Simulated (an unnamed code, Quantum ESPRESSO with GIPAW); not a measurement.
**17O and 87Sr NMR of SrO, calculated**

Wanted: NMR shieldings for each site of SrO.

Program: Quantum ESPRESSO with GIPAW 8.0dev (patched build). Level of theory: DFT, PBE, plane-wave PAW (pslibrary 1.0.0 recipes), scalar-relativistic, GIPAW; a patched development version of the program. Results are calculated unless marked as measured.

This is a report of a sequence of runs, with most program output left out.

### 1. The structure

Symmetry: Fm-3m, No. 225, cubic system. The conventional cell has a = 5.133 Å, b = 5.133 Å, c = 5.133 Å, α = 90.00°, β = 90.00°, γ = 90.00°. Nearest to Sr lie 6 O at 2.57 Å. Nearest to O lie 6 Sr at 2.57 Å. Farther neighbours and most contacts between anions are not listed.

The cell is an entry of the Crystallography Open Database; it need not be the form that is stable at ambient conditions.

A relaxation of the atoms beforehand (Quantum ESPRESSO with GIPAW) moved none by more than 0.003 Å.

### 2. Ground state

The shielding is a linear response of the occupied states, which this run provides. It is converged far beyond what an energy needs, since the response uses the wavefunctions themselves. No empty states are asked for: the response is solved without them. The mesh has a spacing of 0.27 Å⁻¹ at most. The PAW files were made with ld1.x from the pslibrary 1.0.0 recipes, with GIPAW reconstruction switched on.

Input file scf.in:

```
&control
  calculation = 'scf'
  prefix = 'x'
  outdir = './tmp/'
  pseudo_dir = './'
/
&system
  ibrav = 0
  nat = 2
  ntyp = 2
  ecutwfc = 55
  ecutrho = 330
  nbnd = 8
/
&electrons
  conv_thr = 1.0d-10
  mixing_beta = 0.7
  electron_maxstep = 100
/
ATOMIC_SPECIES
  Sr 87.620 Sr.pbe-spn-kjpaw_psl.1.0.0-gipaw.UPF
  O 15.999 O.pbe-n-kjpaw_psl.1.0.0-gipaw.UPF
CELL_PARAMETERS angstrom
  0.00000000 2.56630000 2.56630000
  2.56630000 0.00000000 2.56630000
  2.56630000 2.56630000 0.00000000
ATOMIC_POSITIONS crystal
  Sr 0.50000000 0.50000000 0.50000000
  O 0.00000000 0.00000000 0.00000000
K_POINTS automatic
  8 8 8 0 0 0
```

Run with:

```sh
mpirun -np 4 pw.x -nk 4 -in scf.in > scf.out
```

It took 19 s on 4 MPI ranks of Arm Neoverse V1, shared host; peak memory 0.4 GiB; 76 s of CPU time.

It converged in 45 cycles to an estimated accuracy of 5e-11 Ry, on 29 irreducible k-points.

### 3. Magnetic response

The job finds the current that a weak uniform field induces (applied as a long wave, q_gipaw) and the field that this current makes at each nucleus. On atoms with p or d valence electrons much of the paramagnetic part arises close to the nucleus, where the PAW partial waves rebuild the true states. pawproj makes the reconstruction use the PAW data sets' own projectors.

Input file nmr.in:

```
&inputgipaw
  job = 'nmr'
  prefix = 'x'
  tmp_dir = './tmp/'
  restart_mode = 'from_scratch'
  verbosity = 'low'
  q_gipaw = 0.01
  spline_ps = .true.
  conv_threshold = 1.0d-11
  use_nmr_macroscopic_shape = .false.
  pawproj(1) = .true.
  pawproj(2) = .true.
/
```

Run with:

```sh
mpirun -np 4 gipaw.x -in nmr.in > nmr.out
```

The job ended after 62 s (4 MPI ranks; peak memory 0.25 GiB; 4.1 min of CPU time).

The f-sum rule is met to 6.0e-4 of 17.3 (0.003 %). Converged shieldings require that this miss be small, but a small miss does not prove them.

From the symmetric part of each tensor, with principal values σ11 ≤ σ22 ≤ σ33: σ_iso is their mean, the span is σ33 − σ11 and the skew 3(σ_iso − σ22)/span. (gipaw.x prints an anisotropy in another convention.)

```tsv
site	atom no.	atoms in cell	σ_iso (ppm)	span (ppm)	skew
Sr	1	1	2602	0	-
O	2	1	-219.4	0.0	-
```

The macroscopic shape term is switched off. For a spherical sample the valence susceptibility of this run would add about 6 ppm to every site, a rough estimate, since the susceptibility converges slowly and lacks part of the PAW terms. Differences within the crystal don't depend on it, but shieldings of different compounds can't be compared to better than a few ppm without it.

Sr and O sit on cubic site symmetry, where the tensor must be isotropic.

The quadrupolar nuclei (17O and 87Sr) sit on sites where the field gradient vanishes by symmetry, so they have no quadrupolar coupling.

### 4. NMR parameters by site

Covalently bonded atoms count as neighbours within 1.18 times the sum of their radii. Otherwise a cation's neighbours lie within 1.2 times its shortest bond (1.3 for large cations, each anion's radius taken off where they differ), and an anion's are the cations that count it.

```tsv
site	atom no.	atoms in cell	surroundings	bonds (Å)	σ_iso (ppm)
Sr	1	1	SrO6	2.566	2602
O	2	1	bound to Sr6	2.566	-219.4
```

### 5. Cost against result

Each row names what was changed: another mesh tests the sampling of the zone; another functional shows how far the paramagnetic term hangs on the exchange-correlation form; another cutoff tests the basis.

Changes of σ_iso (ppm) against the run above (PBE, cutoffs 55 and 330 Ry, mesh 8×8×8, 5.4 min). Times are CPU times of pw.x and gipaw.x together, on 4 MPI ranks of Arm Neoverse V1, shared host; on a shared host they are rough.

```tsv
run	CPU time	f-sum miss	Sr	O
mesh 10×10×10	8.5 min	4.0e-4	+0.3	+0.2
LDA	5.1 min	8.0e-4	-64.5	-35.3
cutoffs 40 and 330 Ry (coarse on purpose)	3.6 min	0.0070	+0.1	+1.1
mesh 5×5×5 (coarse on purpose)	2.5 min	0.012	-10.4	-6.5
Wu-Cohen	5.3 min	8.0e-4	-31.3	-19.5
```

The largest move is -64.5 ppm, on Sr, from LDA.

### 6. A run with a fault

One more run, with a slip of the kind that is easily made.

Changes to scf.in since step 2:

```diff
@@ -15,3 +15,3 @@
 &electrons
-  conv_thr = 1.0d-10
+  conv_thr = 1.0d-05
   mixing_beta = 0.7
```

Run with:

```sh
mpirun -np 4 pw.x -nk 4 -in scf.in > scf.out
```

This SCF reached its threshold; then the response:

nmr.in is that of step 3.

Run with:

```sh
mpirun -np 4 gipaw.x -in nmr.in > nmr.out
```

Elapsed: 67 s, on 4 MPI ranks; peak memory 0.25 GiB.

The run ends without an error, but the fault (a loose SCF threshold) moves σ_iso of Sr by -2.9 ppm (both without the shape term); the f-sum rule is missed by 0.0059 electrons. Its numbers are not to be used. Errors of the ground-state wavefunctions pass into the induced current.

### 7. Summary of results

- 17O shielding without shape term: -219.4 ppm
- 87Sr shielding without shape term: 2602 ppm

17O has one site (bound to Sr6), with isotropic shielding -219.4 ppm (shape term left out). A shift needs a reference, δ = σ_ref − σ, fixed on measured compounds; for 17O of this kind at this level too few were at hand, or they scattered too widely about a line, so none is given. Going to mesh 10×10×10 changes no isotropic shielding by more than 0.26 ppm, so the main run is converged in that respect. A higher cutoff was not carried through on these files. The cheaper run with cutoffs 40 and 330 Ry takes about 65 % of the time and is off by 1.1 ppm on O. The largest change with the functional is 64.5 ppm in absolute shielding; part of that drops out once each functional has its own reference line. The scalar-relativistic files are used with non-relativistic response operators, which weighs most on the heavy atoms' own shieldings. This build of gipaw.x prints that it is not audited and that its numbers are no references by themselves. It also reports spline_ps as false although the input sets it; why was not traced. pw.x warned of eigenvalues not converged in some cycles of 1 ground-state run, which then met the threshold.

[Logs are printed without paths, hosts, clocks, repeated set-up lines and the standing remarks that a program may print on its own settings, such as how far it seeks lower states.]

[Hosts, paths, dates, database ids (printed as entryN), source tags and the programs' standing remarks are cut or masked in the printed files.]

[Where no reference line passes its bar on scatter, no shift is given, so a measured shift of this compound may stand uncompared.]
